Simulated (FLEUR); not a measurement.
# GdTe: parallel and opposed starts, part 3 of 3

Aim: find out whether GdTe carries moments, and which collinear order costs least.

FLEUR MaX-R8.1; PBE with U = 6.7 eV, J = 0.7 eV on Gd f; all-electron FLAPW, Dirac cores, scalar-relativistic bands.

So far, largest spin moment in the muffin-tin sphere (μB): step 2 (start 1: ferro +) 7.18; step 3 (run 2 (antiferro q=(0,0,1/2) +-)) 7.24; step 4 (order 3, typed as antiferro q=(0,1/2,1/2) +-) 7.15.

### Step 5. An attempt with other settings

A slip in the input shows what the program catches and what it lets pass.

File inp.xml:

```
<?xml version="1.0" encoding="UTF-8" standalone="no"?>
<fleurInput fleurInputVersion="0.39">
   <comment>
      GdTe
   </comment>
   <calculationSetup>
      <cutoffs Kmax="2.0" Gmax="7.0" GmaxXC="7.0" numbands="0"/>
      <scfLoop itmax="60" minDistance="0.0001" maxIterBroyd="15" imix="Anderson" alpha="0.05" precondParam="0.7" spinf="2.0" sdNocoIR="T"/>
      <coreElectrons ctail="T" frcor="F" kcrel="0" coretail_lmax="0"/>
      <xcFunctional name="pbe" relativisticCorrections="F"/>
      <magnetism jspins="2"/>
      <soc l_soc="F" theta="0.0" phi="0.0" spav="F"/>
      <expertModes spex="0" secvar="F"/>
      <geometryOptimization l_f="F" forcealpha="1.0" forcemix="BFGS" epsdisp="0.00001" epsforce="0.00001"/>
      <ldaU l_linMix="F" mixParam="0.05" spinf="1.0"/>
   </calculationSetup>
   <cell>
      <bzIntegration valenceElectrons="34.0" mode="hist" fermiSmearingEnergy="0.00110248">
         <kPointListSelection listName="default-1"/>
         <xi:include xmlns:xi="http://www.w3.org/2001/XInclude" href="kpts.xml"> </xi:include>
      </bzIntegration>
      <xi:include xmlns:xi="http://www.w3.org/2001/XInclude" href="sym.xml"> </xi:include>
      <bulkLattice scale="1.0">
         <bravaisMatrix>
            <row-1>    0.0000000000000000     5.8825827481224611     5.8825827481224611</row-1>
            <row-2>    5.8825827481224611     0.0000000000000000     5.8825827481224611</row-2>
            <row-3>    5.8825827481224611     5.8825827481224611     0.0000000000000000</row-3>
         </bravaisMatrix>
      </bulkLattice>
   </cell>
   <atomSpecies>
      <species name="Gadolinium7.000" element="Gd" atomicNumber="64">
         <mtSphere radius="2.8" gridPoints="925" logIncrement="0.014"/>
         <atomicCutoffs lmax="10" lnonsphr="8"/>
         <electronConfig flipSpins="F">
            <coreConfig>(1s1/2) (2s1/2) (2p1/2) (2p3/2) (3s1/2) (3p1/2) (3p3/2) (4s1/2) (3d3/2) (3d5/2) (4p1/2) (4p3/2) (4d3/2) (4d5/2)</coreConfig>
            <valenceConfig>(5s1/2) (5p1/2) (5p3/2) (6s1/2) (4f5/2) (4f7/2) (5d3/2) (5d5/2)</valenceConfig>
            <stateOccupation state="(4f5/2)" spinUp="2.5" spinDown="0.5"/>
            <stateOccupation state="(4f7/2)" spinUp="4.0" spinDown="0.0"/>
            <stateOccupation state="(5d3/2)" spinUp="0.4" spinDown="0.0"/>
            <stateOccupation state="(5d5/2)" spinUp="0.6" spinDown="0.0"/>
         </electronConfig>
         <energyParameters s="6" p="6" d="5" f="4"/>
         <ldaU l="3" U="6.7" J="0.7" l_amf="F"/>
         <lo type="SCLO" l="0" n="5" eDeriv="0"/>
         <lo type="SCLO" l="1" n="5" eDeriv="0"/>
      </species>
      <species name="Tellurium (Te)" element="Te" atomicNumber="52">
         <mtSphere radius="2.8" gridPoints="925" logIncrement="0.014"/>
         <atomicCutoffs lmax="10" lnonsphr="8"/>
         <electronConfig flipSpins="F">
            <coreConfig>(1s1/2) (2s1/2) (2p1/2) (2p3/2) (3s1/2) (3p1/2) (3p3/2) (4s1/2) (3d3/2) (3d5/2) (4p1/2) (4p3/2)</coreConfig>
            <valenceConfig>(5s1/2) (4d3/2) (4d5/2) (5p1/2) (5p3/2)</valenceConfig>
            <stateOccupation state="(5p1/2)" spinUp="0.666667" spinDown="0.666667"/>
            <stateOccupation state="(5p3/2)" spinUp="1.333333" spinDown="1.333333"/>
         </electronConfig>
         <energyParameters s="5" p="5" d="5" f="4"/>
         <lo type="SCLO" l="2" n="4" eDeriv="0"/>
      </species>
   </atomSpecies>
   <atomGroups>
      <atomGroup species="Gadolinium7.000">
         <relPos label="                   1">.0000000000 .0000000000 .0000000000</relPos>
         <force calculate="T" relaxXYZ="TTT"/>
      </atomGroup>
      <atomGroup species="Tellurium (Te)">
         <relPos label="                   2">1.000/2.000 1.000/2.000 1.000/2.000</relPos>
         <force calculate="T" relaxXYZ="TTT"/>
      </atomGroup>
   </atomGroups>
   <output dos="F" band="F" slice="F">
      <bandDOS minEnergy="-.5*Htr" maxEnergy="0.5*Htr" sigma="0.015" storeEVData="T"/>
      <plotting iplot="0" polar="F">
         <plot TwoD="T" vec1="  1.0  0.0  0.0" vec2="  0.0  1.0  0.0" vec3="  0.0  0.0  1.0" zero="  0.0  0.0  0.0" file="plot"/>
      </plotting>
      <moessbauerParams electricFieldGradient="F" isomerShift="F" coreHyperfine="F" valenceHyperfine="F"/>
   </output>
</fleurInput>
```

File crystal.txt:

```
GdTe
&input film=F cartesian=F /
0.00000000000  3.11292873160  3.11292873160
3.11292873160  0.00000000000  3.11292873160
3.11292873160  3.11292873160  0.00000000000
1.8897261246
1.0 1.0 1.0

2
64 0.00000000000  0.00000000000  0.00000000000 : 7.000
52 0.50000000000  0.50000000000  0.50000000000

&kpt div1=6 div2=6 div3=6 gamma=T /
```

Started as:

```bash
$ OMP_NUM_THREADS=1 inpgen -f crystal.txt > inpgen.log  # inp.xml is then edited as shown
$ OMP_NUM_THREADS=1 mpirun -n 4 fleur_MPI > fleur.log
```

The log of the run:

```text
[banner, memory and clock lines left out]
Welcome to FLEUR        (www.flapw.de)
      MaX-Release 8.1          (www.max-centre.eu)

 ========== k-point set info ==========
 Selected k-point list: default-1
 k-point list type: mesh
 6 x 6 x 6
 Number of k points: 16

 [... set-up left out ...]
 Iteration:     1   Distance:      17.65893452 me/bohr^3
 Iteration:     2   Distance:      14.73451991 me/bohr^3
 Iteration:     3   Distance:       8.30360104 me/bohr^3
 Iteration:     4   Distance:       7.44309555 me/bohr^3
 Iteration:     5   Distance:       8.23138568 me/bohr^3
 Iteration:     6   Distance:      11.19514815 me/bohr^3
 Iteration:     7   Distance:      10.02590951 me/bohr^3
 Iteration:     8   Distance:      12.14164949 me/bohr^3
 Iteration:     9   Distance:      11.09111571 me/bohr^3
 Iteration:    10   Distance:       5.15988728 me/bohr^3
[... 12 iterations left out ...]
 Iteration:    23   Distance:       0.01288452 me/bohr^3
 Iteration:    24   Distance:       0.01578801 me/bohr^3
 Iteration:    25   Distance:       0.00745743 me/bohr^3
 Iteration:    26   Distance:       0.01125414 me/bohr^3
 Iteration:    27   Distance:       0.00308805 me/bohr^3
 Iteration:    28   Distance:       0.00257007 me/bohr^3
 Iteration:    29   Distance:       0.00055535 me/bohr^3
 Iteration:    30   Distance:       0.00029625 me/bohr^3
 Iteration:    31   Distance:       0.00012066 me/bohr^3
 Iteration:    32   Distance:       0.00002223 me/bohr^3

 ********************************************************************
 Run finished successfully
 Stop message:
   all done
 ********************************************************************

--- out.xml (last complete iteration) ---
<iteration numberForCurrentRun="   32" overallNumber="   32">
         [... left out ...]
         <bandgap value="0.0135772224" units="eV"/>
         <sumValenceSingleParticleEnergies value="-17.0632109163" units="Htr"/>
         <FermiEnergy value="0.2692119053" units="Htr"/>
         [... left out ...]
         <magneticMomentsInMTSpheres units="muBohr">
            <globalMagMoment atomType="1" vec="0.00000   0.00000   6.44999"/>
            <globalMagMoment atomType="2" vec="0.00000   0.00000  -0.00016"/>
         </magneticMomentsInMTSpheres>
         [... left out ...]
         <totalEnergy value="   -18077.0278587856" units="Htr">
            <sumOfEigenvalues value="   -11079.4730215280">
               <coreElectrons value="-11062.4098106117"/>
               <valenceElectrons value="-17.0632109163"/>
            </sumOfEigenvalues>
         [... left out ...]
            <freeEnergy value="-18077.0283646548"/>
            <extrapolationTo0K value="-18077.0281117202"/>
         </totalEnergy>
         [... left out ...]
         <ldaUDensityMatrixConvergence>
            <distance spin="1" distance="0.000000"/>
            <distance spin="2" distance="0.000001"/>
         </ldaUDensityMatrixConvergence>
         <densityConvergence units="me/bohr^3">
            <chargeDensity spin="1" distance="0.0000138653"/>
            <chargeDensity spin="2" distance="0.0000155351"/>
            <overallChargeDensity distance="0.0000222263"/>
            <spinDensity distance="0.0000193175"/>
         </densityConvergence>
      </iteration>
```

Run time: 12 s. Hardware: 4 MPI ranks of Intel Xeon 6975P-C (Granite Rapids), shared host; peak memory 0.27 GiB; 48 s of CPU time.

Convergence was reached, yet the input spoils the result.

The fault in the input: a cutoff far too low.

Side by side:

```csv
quantity,this run,first run,difference
largest moment (μB),6.4500,7.1791,-0.729
magnetization (μB),6.8322,7.2941,-0.462
free energy (eV),-491901.00,-491915.48,14.5
```

The two runs differ clearly in the largest moment: 6.45 μB against 7.18 μB.

Too few augmented waves can't hold the states between the spheres; radius times Kmax of 7 to 8 is usual.

### Step 6. The states side by side

Free energies are divided by the number of seeded atoms, so that cells of unlike size compare. Wavevectors q in the names are fractions of the primitive cell's reciprocal vectors.

Orders:

```csv
start,final state,typed order kept,energy over the lowest (meV a seeded atom),largest sphere moment (μB),net moment (μB a primitive cell),mesh matched,CPU time (s)
ferro +,ferromagnetic,yes,29.26,7.179,7.294,yes,43.53
"antiferro q=(0,0,1/2) +-",antiferromagnetic,yes,0,7.236,0,yes,208.7
"antiferro q=(0,1/2,1/2) +-",antiferromagnetic,yes,27.02,7.155,0,yes,248.9
```

### Step 7. Spin–orbit coupling, moments along [001]

Spin–orbit coupling ties the spins to the lattice and lets orbital moments form.

A new self-consistent run of the start antiferro q=(0,0,1/2) +-, with the moments along z. Here n_mmp_mat seeds f states of whole m by Hund's three rules. The k list default-1 (kpts.xml, not shown) is a Γ-centred 6×6×3 mesh.

File inp.xml:

```
<?xml version="1.0" encoding="UTF-8" standalone="no"?>
<fleurInput fleurInputVersion="0.39">
   <comment>
      GdTe
   </comment>
   <calculationSetup>
      <cutoffs Kmax="3.6" Gmax="12.6" GmaxXC="12.6" numbands="148"/>
      <scfLoop itmax="130" minDistance="0.0001" maxIterBroyd="15" imix="Anderson" alpha="0.05" precondParam="0.7" spinf="2.0" sdNocoIR="T"/>
      <coreElectrons ctail="T" frcor="F" kcrel="0" coretail_lmax="0"/>
      <xcFunctional name="pbe" relativisticCorrections="F"/>
      <magnetism jspins="2"/>
      <soc l_soc="T" theta="0.0" phi="0.0" spav="F"/>
      <expertModes spex="0" secvar="F"/>
      <geometryOptimization l_f="F" forcealpha="1.0" forcemix="BFGS" epsdisp="0.00001" epsforce="0.00001"/>
      <ldaU l_linMix="F" mixParam="0.05" spinf="1.0"/>
   </calculationSetup>
   <cell>
      <bzIntegration valenceElectrons="68.0" mode="hist" fermiSmearingEnergy="0.00110248">
         <kPointListSelection listName="default-1"/>
         <xi:include xmlns:xi="http://www.w3.org/2001/XInclude" href="kpts.xml"> </xi:include>
      </bzIntegration>
      <xi:include xmlns:xi="http://www.w3.org/2001/XInclude" href="sym.xml"> </xi:include>
      <bulkLattice scale="1.0">
         <bravaisMatrix>
            <row-1>    0.0000000000000000     5.8825827481224611     5.8825827481224611</row-1>
            <row-2>    5.8825827481224611     0.0000000000000000     5.8825827481224611</row-2>
            <row-3>   11.7651654962449221    11.7651654962449221     0.0000000000000000</row-3>
         </bravaisMatrix>
      </bulkLattice>
   </cell>
   <atomSpecies>
      <species name="Gadolinium7.000" element="Gd" atomicNumber="64">
         <mtSphere radius="2.8" gridPoints="925" logIncrement="0.014"/>
         <atomicCutoffs lmax="10" lnonsphr="8"/>
         <electronConfig flipSpins="F">
            <coreConfig>(1s1/2) (2s1/2) (2p1/2) (2p3/2) (3s1/2) (3p1/2) (3p3/2) (4s1/2) (3d3/2) (3d5/2) (4p1/2) (4p3/2) (4d3/2) (4d5/2)</coreConfig>
            <valenceConfig>(5s1/2) (5p1/2) (5p3/2) (6s1/2) (4f5/2) (4f7/2) (5d3/2) (5d5/2)</valenceConfig>
            <stateOccupation state="(4f5/2)" spinUp="2.5" spinDown="0.5"/>
            <stateOccupation state="(4f7/2)" spinUp="4.0" spinDown="0.0"/>
            <stateOccupation state="(5d3/2)" spinUp="0.4" spinDown="0.0"/>
            <stateOccupation state="(5d5/2)" spinUp="0.6" spinDown="0.0"/>
         </electronConfig>
         <energyParameters s="6" p="6" d="5" f="4"/>
         <ldaU l="3" U="6.7" J="0.7" l_amf="F"/>
         <lo type="SCLO" l="0" n="5" eDeriv="0"/>
         <lo type="SCLO" l="1" n="5" eDeriv="0"/>
      </species>
      <species name="Gadolinium-7.000" element="Gd" atomicNumber="64">
         <mtSphere radius="2.8" gridPoints="925" logIncrement="0.014"/>
         <atomicCutoffs lmax="10" lnonsphr="8"/>
         <electronConfig flipSpins="F">
            <coreConfig>(1s1/2) (2s1/2) (2p1/2) (2p3/2) (3s1/2) (3p1/2) (3p3/2) (4s1/2) (3d3/2) (3d5/2) (4p1/2) (4p3/2) (4d3/2) (4d5/2)</coreConfig>
            <valenceConfig>(5s1/2) (5p1/2) (5p3/2) (6s1/2) (4f5/2) (4f7/2) (5d3/2) (5d5/2)</valenceConfig>
            <stateOccupation state="(4f5/2)" spinUp="0.5" spinDown="2.5"/>
            <stateOccupation state="(4f7/2)" spinUp="0.0" spinDown="4.0"/>
            <stateOccupation state="(5d3/2)" spinUp="0.0" spinDown="0.4"/>
            <stateOccupation state="(5d5/2)" spinUp="0.0" spinDown="0.6"/>
         </electronConfig>
         <energyParameters s="6" p="6" d="5" f="4"/>
         <ldaU l="3" U="6.7" J="0.7" l_amf="F"/>
         <lo type="SCLO" l="0" n="5" eDeriv="0"/>
         <lo type="SCLO" l="1" n="5" eDeriv="0"/>
      </species>
      <species name="Tellurium (Te)" element="Te" atomicNumber="52">
         <mtSphere radius="2.8" gridPoints="925" logIncrement="0.014"/>
         <atomicCutoffs lmax="10" lnonsphr="8"/>
         <electronConfig flipSpins="F">
            <coreConfig>(1s1/2) (2s1/2) (2p1/2) (2p3/2) (3s1/2) (3p1/2) (3p3/2) (4s1/2) (3d3/2) (3d5/2) (4p1/2) (4p3/2)</coreConfig>
            <valenceConfig>(5s1/2) (4d3/2) (4d5/2) (5p1/2) (5p3/2)</valenceConfig>
            <stateOccupation state="(5p1/2)" spinUp="0.666667" spinDown="0.666667"/>
            <stateOccupation state="(5p3/2)" spinUp="1.333333" spinDown="1.333333"/>
         </electronConfig>
         <energyParameters s="5" p="5" d="5" f="4"/>
         <lo type="SCLO" l="2" n="4" eDeriv="0"/>
      </species>
   </atomSpecies>
   <atomGroups>
      <atomGroup species="Gadolinium7.000">
         <relPos label="                   1">.0000000000 .0000000000 .0000000000</relPos>
         <force calculate="T" relaxXYZ="TTT"/>
      </atomGroup>
      <atomGroup species="Gadolinium-7.000">
         <relPos label="                   2">.0000000000 .0000000000 1.000/2.000</relPos>
         <force calculate="T" relaxXYZ="TTT"/>
      </atomGroup>
      <atomGroup species="Tellurium (Te)">
         <relPos label="                   3">1.000/2.000 1.000/2.000 1.000/4.000</relPos>
         <relPos label="                   4">1.000/2.000 1.000/2.000 -1.000/4.000</relPos>
         <force calculate="T" relaxXYZ="TTT"/>
      </atomGroup>
   </atomGroups>
   <output dos="F" band="F" slice="F">
      <bandDOS minEnergy="-.5*Htr" maxEnergy="0.5*Htr" sigma="0.015" storeEVData="T"/>
      <plotting iplot="0" polar="F">
         <plot TwoD="T" vec1="  1.0  0.0  0.0" vec2="  0.0  1.0  0.0" vec3="  0.0  0.0  1.0" zero="  0.0  0.0  0.0" file="plot"/>
      </plotting>
      <moessbauerParams electricFieldGradient="F" isomerShift="F" coreHyperfine="F" valenceHyperfine="F"/>
   </output>
</fleurInput>
```

File crystal.txt:

```
GdTe
&input film=F cartesian=F /
0.00000000000  3.11292873160  3.11292873160
3.11292873160  0.00000000000  3.11292873160
6.22585746320  6.22585746320  0.00000000000
1.8897261246
1.0 1.0 1.0

4
64 0.00000000000  0.00000000000  0.00000000000 : 7.000
64 0.00000000000  0.00000000000  0.50000000000 : -7.000
52 0.50000000000  0.50000000000  0.25000000000
52 0.50000000000  0.50000000000  0.75000000000

&soc 0.0000000 0.0000000 /
&kpt div1=6 div2=6 div3=3 gamma=T /
```

The log of the run:

```text
[banner, memory and clock lines left out]
Welcome to FLEUR        (www.flapw.de)
      MaX-Release 8.1          (www.max-centre.eu)

 ========== k-point set info ==========
 Selected k-point list: default-1
 k-point list type: mesh
 6 x 6 x 3
 Number of k points: 56

 [... set-up left out ...]
 Iteration:     1   Distance:      20.17835227 me/bohr^3
 Iteration:     2   Distance:      19.24846389 me/bohr^3
 Iteration:     3   Distance:       2.09489439 me/bohr^3
 Iteration:     4   Distance:       0.56313375 me/bohr^3
 Iteration:     5   Distance:       0.38092086 me/bohr^3
 Iteration:     6   Distance:       0.09421757 me/bohr^3
 Iteration:     7   Distance:       0.08744443 me/bohr^3
 Iteration:     8   Distance:       0.03239856 me/bohr^3
 Iteration:     9   Distance:       0.01268141 me/bohr^3
 Iteration:    10   Distance:       0.00656046 me/bohr^3
 Iteration:    11   Distance:       0.00151784 me/bohr^3
 Iteration:    12   Distance:       0.00169583 me/bohr^3
 Iteration:    13   Distance:       0.00034486 me/bohr^3
 Iteration:    14   Distance:       0.00004765 me/bohr^3

 ********************************************************************
 Run finished successfully
 Stop message:
   all done
 ********************************************************************

--- out.xml (last complete iteration) ---
<iteration numberForCurrentRun="   14" overallNumber="   14">
         [... left out ...]
         <bandgap value="0.0041974074" units="eV"/>
         <sumValenceSingleParticleEnergies value="-29.3434575769" units="Htr"/>
         <FermiEnergy value="0.3435929604" units="Htr"/>
         [... left out ...]
         <magneticMomentsInMTSpheres units="muBohr">
            <globalMagMoment atomType="1" vec="0.00000   0.00000   7.22615"/>
            <globalMagMoment atomType="2" vec="0.00000   0.00000  -7.22615"/>
            <globalMagMoment atomType="3" vec="0.00000   0.00000   0.00000"/>
         </magneticMomentsInMTSpheres>
         <orbitalMomentsInMTSpheres units="muBohr">
            <globalMagMoment atomType="1" vec="-0.00312  -0.00312  -0.02093"/>
            <globalMagMoment atomType="2" vec="0.00312   0.00312   0.02093"/>
            <globalMagMoment atomType="3" vec="0.00000   0.00000   0.00000"/>
         </orbitalMomentsInMTSpheres>
         [... left out ...]
         <totalEnergy value="   -36155.1531134201" units="Htr">
            <sumOfEigenvalues value="   -22136.8203023192">
               <coreElectrons value="-22107.4768447423"/>
               <valenceElectrons value="-29.3434575769"/>
            </sumOfEigenvalues>
         [... left out ...]
            <freeEnergy value="-36155.1532701531"/>
            <extrapolationTo0K value="-36155.1531917866"/>
         </totalEnergy>
         [... left out ...]
         <ldaUDensityMatrixConvergence>
            <distance spin="1" distance="0.000001"/>
            <distance spin="2" distance="0.000001"/>
         </ldaUDensityMatrixConvergence>
         <densityConvergence units="me/bohr^3">
            <chargeDensity spin="1" distance="0.0000333330"/>
            <chargeDensity spin="2" distance="0.0000330984"/>
            <overallChargeDensity distance="0.0000462855"/>
            <spinDensity distance="0.0000476534"/>
         </densityConvergence>
      </iteration>
```

Elapsed: 3.8 min, on 4 MPI ranks; peak memory 1.1 GiB.

Spin moment in the muffin-tin sphere by atom:

```csv
atom,spin moment in the muffin-tin sphere (μB)
Gd1,7.23
Gd2,-7.23
Te3,0.00
Te4,0.00
```

This step gave:

```yaml
free_energy: -983831.8404 eV
program_s_band_gap_on_this_mesh_in_a_metal_only_a_level_spacing: 0.004197 eV
magnetization: 0 μB
final_state: antiferromagnetic
orbital_moment_along_the_spin: -0.02093 μB
```

Orbital moment in the sphere, along the spin axis by atom:

```csv
atom,"orbital moment in the sphere, along the spin axis (μB)"
Gd1,-0.0209
Gd2,0.0209
Te3,0.0000
Te4,0.0000
```

### Step 8. What came out

- lowest state found: antiferromagnetic (typed antiferro q=(0,0,1/2) +-)
- largest site spin moment: 7.24 μB
- next finished state: antiferromagnetic, 27.0 meV a seeded atom higher
- orbital moment on the atom of largest spin, along its spin (spin–orbit run): -0.0209 μB
- spin plus orbital moment: Gd 7.21 μB

The lowest state found is antiferromagnetic, reached from the start antiferro q=(0,0,1/2) +-, with moments up to 7.24 μB. The next finished state costs 27 meV a seeded atom. The shell is near half filling, where Hund's rules give no orbital moment. This is the lowest of 3 finished starts, no proof of the ground state. The f shell is half filled, so the spin-only picture is fair.

[Logs and program files are shortened in this print: banners, set-up blocks, solver, clock and traceback lines can be left out without a mark of their own.]

[Logs are printed without paths, hosts, clocks, repeated set-up lines and the standing remarks that a program may print on its own settings, such as how far it seeks lower states.]

[Hosts, paths, dates, database ids (printed as entryN), source tags and the programs' standing remarks are cut or masked in the printed files.]

[Where a cell is said to come from a database of computed structures, the database is the Materials Project.]
